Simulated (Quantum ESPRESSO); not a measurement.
# PRu: which magnetic order is lowest, part 2 of 2

A self-consistent run ends on one state, which hangs on the start. Several orders of PRu are started in Quantum ESPRESSO and their energies compared.

Quantum ESPRESSO 7.5; LDA; plane waves with GBRV 1.5 LDA potentials, no spin-orbit coupling.

So far: Set-up; Run 1 (ferro ++++).

### 3. Run 2, typed as antiferro +−+−

File pw.in:

```
&CONTROL
  calculation = 'scf'
  prefix = 'pwscf'
  outdir = './tmp'
  pseudo_dir = './pseudo'
  disk_io = 'nowf'
/
&SYSTEM
  ibrav = 0
  nat = 8
  ntyp = 3
  ecutwfc = 40
  ecutrho = 280
  nbnd = 55
  occupations = 'smearing'
  smearing = 'fd'
  degauss = 0.00734986
  nspin = 2
  starting_magnetization(1) = 0
  starting_magnetization(2) = 0.0938
  starting_magnetization(3) = -0.0938
/
&ELECTRONS
  conv_thr = 1.6d-08
  electron_maxstep = 150
  mixing_beta = 0.3
/
ATOMIC_SPECIES
P      30.9738 p_lda_v1.5.uspp.F.UPF
Ru1   101.0700 ru_lda_v1.2.uspp.F.UPF
Ru2   101.0700 ru_lda_v1.2.uspp.F.UPF
CELL_PARAMETERS angstrom
   5.5333869869    0.0000000000    0.0000000000
   0.0000000000    3.1849343500    0.0000000000
   0.0000000000    0.0000000000    6.1312627877
ATOMIC_POSITIONS crystal
P       0.6897115700    0.2500000000    0.0658552800
P       0.3102884300    0.7500000000    0.9341447200
P       0.1897115700    0.2500000000    0.4341447200
P       0.8102884300    0.7500000000    0.5658552800
Ru1     0.4860591900    0.2500000000    0.7071238800
Ru2     0.5139408100    0.7500000000    0.2928761200
Ru1     0.9860591900    0.2500000000    0.7928761200
Ru2     0.0139408100    0.7500000000    0.2071238800
K_POINTS automatic
6 8 4 0 0 0
```

On the command line:

```console
OMP_NUM_THREADS=1 mpirun -n 4 pw.x -nk 4 -in pw.in > pw.out
```

The program printed:

```text
[banner, memory and clock lines left out]
Program PWSCF v.7.5 starts

     Message from routine setup:
     using ibrav=0 with symmetry is DISCOURAGED, use correct ibrav instead

     bravais-lattice index     =            0
     lattice parameter (alat)  =      10.4566  a.u.
     unit-cell volume          =     729.1856 (a.u.)^3
     number of atoms/cell      =            8
     number of atomic types    =            3
     number of electrons       =        84.00
     number of Kohn-Sham states=           55
     kinetic-energy cutoff     =      40.0000  Ry
     charge density cutoff     =     280.0000  Ry
     scf convergence threshold =      1.6E-08
     mixing beta               =       0.3000
     number of iterations used =            8  plain     mixing
     Exchange-correlation= SLA  PZ   NOGX NOGC
                           (   1   1   0   0   0   0   0)

     celldm(1)=  10.456586  celldm(2)=   0.000000  celldm(3)=   0.000000
     celldm(4)=   0.000000  celldm(5)=   0.000000  celldm(6)=   0.000000

     crystal axes: (cart. coord. in units of alat)
               a(1) = (   1.000000   0.000000   0.000000 )
               a(2) = (   0.000000   0.575585   0.000000 )
               a(3) = (   0.000000   0.000000   1.108049 )

     reciprocal axes: (cart. coord. in units 2 pi/alat)
               b(1) = (  1.000000  0.000000  0.000000 )
               b(2) = (  0.000000  1.737363  0.000000 )
               b(3) = (  0.000000  0.000000  0.902487 )

     PseudoPot. # 1 for P  read from file:
     p_lda_v1.5.uspp.F.UPF
     Pseudo is Ultrasoft + core correction, Zval =  5.0

     PseudoPot. # 2 for Ru read from file:
     ru_lda_v1.2.uspp.F.UPF
     Pseudo is Ultrasoft + core correction, Zval = 16.0

     PseudoPot. # 3 for Ru read from file:
     ru_lda_v1.2.uspp.F.UPF
     Pseudo is Ultrasoft + core correction, Zval = 16.0

     atomic species   valence    mass     pseudopotential
     P                 5.00    30.97380     P ( 1.00)
     Ru1              16.00   101.07000     Ru( 1.00)
     Ru2              16.00   101.07000     Ru( 1.00)

     Starting magnetic structure
     atomic species   magnetization
     P               0.000
     Ru1             0.094
     Ru2            -0.094

      4 Sym. Ops. (no inversion) found ( 3 have fractional translation)

   Cartesian axes

     site n.     atom                  positions (alat units)
         1        P      tau(   1) = (   0.6897116   0.1438962   0.0729709  )
         2        P      tau(   2) = (   0.3102884   0.4316887   1.0350779  )
         3        P      tau(   3) = (   0.1897116   0.1438962   0.4810535  )
         4        P      tau(   4) = (   0.8102884   0.4316887   0.6269953  )
         5        Ru1    tau(   5) = (   0.4860592   0.1438962   0.7835278  )
         6        Ru2    tau(   6) = (   0.5139408   0.4316887   0.3245210  )
         7        Ru1    tau(   7) = (   0.9860592   0.1438962   0.8785454  )
         8        Ru2    tau(   8) = (   0.0139408   0.4316887   0.2295034  )

     number of k points=    60  Fermi-Dirac smearing, width (Ry)=  0.0073
                       cart. coord. in units 2pi/alat
        k(    1) = (   0.0000000   0.0000000   0.0000000), wk =   0.0052083
        k(    2) = (   0.0000000   0.0000000   0.2256218), wk =   0.0104167
        k(    3) = (   0.0000000   0.0000000  -0.4512437), wk =   0.0052083
        k(    4) = (   0.0000000   0.2171704   0.0000000), wk =   0.0104167
        k(    5) = (   0.0000000   0.2171704   0.2256218), wk =   0.0208333
        [... 55 further k-points ...]

     Dense  grid:    57675 G-vectors     FFT dimensions: (  60,  36,  64)

     Smooth grid:    24917 G-vectors     FFT dimensions: (  48,  30,  48)

     Generating pointlists ...
     new r_m :   0.1735 (alat units)  1.8147 (a.u.) for type    1
     new r_m :   0.1735 (alat units)  1.8147 (a.u.) for type    2
     new r_m :   0.1735 (alat units)  1.8147 (a.u.) for type    3

     Initial potential from superposition of free atoms

     starting charge      79.9994, renormalised to      84.0000

     negative rho (up, down):  1.410E-01 1.410E-01
     Starting wfcs are   68 randomized atomic wfcs

     Self-consistent Calculation

     iteration #  1     ecut=    40.00 Ry     beta= 0.30
     Davidson diagonalization with overlap
     ethr =  1.00E-02,  avg # of iterations =  4.3

     negative rho (up, down):  1.406E-01 1.406E-01

     total energy              =    -839.04558411 Ry
     estimated scf accuracy    <       6.32329109 Ry

     total magnetization       =    -0.00 Bohr mag/cell
     absolute magnetization    =     1.98 Bohr mag/cell

     iteration #  2     ecut=    40.00 Ry     beta= 0.30
     Davidson diagonalization with overlap
     ethr =  7.53E-03,  avg # of iterations =  2.0

     negative rho (up, down):  1.400E-01 1.400E-01

     total energy              =    -840.31594434 Ry
     estimated scf accuracy    <       0.63100544 Ry

     total magnetization       =    -0.00 Bohr mag/cell
     absolute magnetization    =     1.75 Bohr mag/cell

     [... further iterations left out ...]

     iteration # 14     ecut=    40.00 Ry     beta= 0.30
     Davidson diagonalization with overlap
     ethr =  6.53E-11,  avg # of iterations =  5.5

     negative rho (up, down):  1.392E-01 1.392E-01

     total energy              =    -840.37931305 Ry
     estimated scf accuracy    <       0.00000002 Ry

     total magnetization       =    -0.00 Bohr mag/cell
     absolute magnetization    =     0.00 Bohr mag/cell

     iteration # 15     ecut=    40.00 Ry     beta= 0.30
     Davidson diagonalization with overlap
     ethr =  2.16E-11,  avg # of iterations =  2.4

     negative rho (up, down):  1.392E-01 1.392E-01

     Magnetic moment per site  (integrated on atomic sphere of radius R)
     atom   1 (R=0.174)  charge=  2.8159  magn= -0.0000
     atom   2 (R=0.174)  charge=  2.8159  magn=  0.0000
     atom   3 (R=0.174)  charge=  2.8159  magn= -0.0000
     atom   4 (R=0.174)  charge=  2.8159  magn=  0.0000
     atom   5 (R=0.174)  charge= 12.9586  magn=  0.0000
     atom   6 (R=0.174)  charge= 12.9586  magn= -0.0000
     atom   7 (R=0.174)  charge= 12.9586  magn=  0.0000
     atom   8 (R=0.174)  charge= 12.9586  magn= -0.0000

     End of self-consistent calculation

     Number of k-points >= 100: set verbosity='high' to print the bands.

     the Fermi energy is    17.7802 ev

!    total energy              =    -840.37931305 Ry
     estimated scf accuracy    <          6.2E-09 Ry
     smearing contrib. (-TS)   =      -0.01041547 Ry
     internal energy E=F+TS    =    -840.36889758 Ry

     The total energy is F=E-TS. E is the sum of the following terms:
     one-electron contribution =    -240.81691553 Ry
     hartree contribution      =     171.45015353 Ry
     xc contribution           =    -127.73316683 Ry
     ewald contribution        =    -643.26896874 Ry

     total magnetization       =    -0.00 Bohr mag/cell
     absolute magnetization    =     0.00 Bohr mag/cell

     convergence has been achieved in  15 iterations
```

Run time: 2.5 min. Hardware: 4 MPI ranks of Arm Neoverse V2, shared host; peak memory 0.84 GiB.

The spin moment in the atom's sphere vanishes on all atoms.

Read from the output:

```yaml
smearing_term_ts: 0.1417 eV
magnetization: 0 μB
absolute_magnetization: 0 μB
final_state: non-magnetic
```

### 4. Start 3: antiferro +−−+

pw.in, as its differences from that of step 3:

```diff
@@ -42,4 +42,4 @@
 Ru2     0.5139408100    0.7500000000    0.2928761200
-Ru1     0.9860591900    0.2500000000    0.7928761200
-Ru2     0.0139408100    0.7500000000    0.2071238800
+Ru2     0.9860591900    0.2500000000    0.7928761200
+Ru1     0.0139408100    0.7500000000    0.2071238800
 K_POINTS automatic
```

The program printed:

```text
     [... lines left out ...]
Program PWSCF v.7.5 starts
     [... lines left out ...]
     number of atoms/cell      =            8
     [... lines left out ...]
     number of electrons       =        84.00
     number of Kohn-Sham states=           55
     kinetic-energy cutoff     =      40.0000  Ry
     charge density cutoff     =     280.0000  Ry
     scf convergence threshold =      1.6E-08
     [... lines left out ...]
      4 Sym. Ops. (no inversion) found ( 3 have fractional translation)
     [... lines left out ...]
     number of k points=    60  Fermi-Dirac smearing, width (Ry)=  0.0073
     [... lines left out ...]
     iteration # 15     ecut=    40.00 Ry     beta= 0.30
     [... lines left out ...]
     Magnetic moment per site  (integrated on atomic sphere of radius R)
     atom   1 (R=0.174)  charge=  2.8159  magn= -0.0000
     atom   2 (R=0.174)  charge=  2.8159  magn=  0.0000
     atom   3 (R=0.174)  charge=  2.8159  magn=  0.0000
     atom   4 (R=0.174)  charge=  2.8159  magn= -0.0000
     atom   5 (R=0.174)  charge= 12.9586  magn= -0.0002
     atom   6 (R=0.174)  charge= 12.9586  magn=  0.0003
     atom   7 (R=0.174)  charge= 12.9586  magn=  0.0003
     atom   8 (R=0.174)  charge= 12.9586  magn= -0.0002
     [... lines left out ...]
     the Fermi energy is    17.7802 ev
!    total energy              =    -840.37931305 Ry
     estimated scf accuracy    <       0.00000001 Ry
     smearing contrib. (-TS)   =      -0.01041551 Ry
     [... lines left out ...]
     total magnetization       =     0.00 Bohr mag/cell
     absolute magnetization    =     0.00 Bohr mag/cell
     convergence has been achieved in  15 iterations
```

Elapsed: 2.5 min, on 4 MPI ranks; peak memory 0.84 GiB.

Spin moment in the atom's sphere by atom:

| atom | spin moment in the atom's sphere (μB) |
| --- | --- |
| P1 | 0.0000 |
| P2 | 0.0000 |
| P3 | 0.0000 |
| P4 | 0.0000 |
| Ru5 | -0.0002 |
| Ru6 | 0.0003 |
| Ru7 | 0.0003 |
| Ru8 | -0.0002 |

Numbers from this step:

| Item | Value |
| --- | --- |
| smearing term TS | 0.1417 eV |
| magnetization | 0 μB |
| absolute magnetization | 0 μB |
| final state | non-magnetic |

### 5. Energies of the orders

An order is kept where moments of 0.15 μB or more survive with the typed signs; meshes match where a doubled cell samples the same k points as the first cell.

Orders:

| start | final state | typed order kept | energy over the lowest (meV a seeded atom) | largest site moment (μB) | net moment (μB a cell of the first run) | mesh matched | CPU time (s) |
| --- | --- | --- | --- | --- | --- | --- | --- |
| ferro ++++ | non-magnetic | no | 0 | 0 | 7.00e-4 | yes | 558.3 |
| antiferro +-+- | non-magnetic | no | 0 | 0 | 0 | yes | 590.1 |
| antiferro +--+ | non-magnetic | no | 0 | 0 | 0 | yes | 592.2 |

### 6. What came out

| Property | Result |
| --- | --- |
| lowest state found | non-magnetic (from ferro ++++, antiferro +-+- and antiferro +--+) |
| largest site moment | 0 μB |

The lowest state carries no moment, and no start kept one. This is the lowest of 3 collinear or spinless starts, no proof of the ground state. Energies are free energies at an electronic temperature of 1160 K, which lowers moments and differences where the moments are itinerant.

[Logs and program files are shortened in this print: banners, set-up blocks, solver, clock and traceback lines can be left out without a mark of their own.]

[Logs are printed without paths, hosts, clocks, repeated set-up lines and the standing remarks that a program may print on its own settings, such as how far it seeks lower states.]

[Hosts, paths, dates, database ids (printed as entryN), source tags and the programs' standing remarks are cut or masked in the printed files.]

[Where a cell is said to come from a database of computed structures, the database is the Materials Project.]
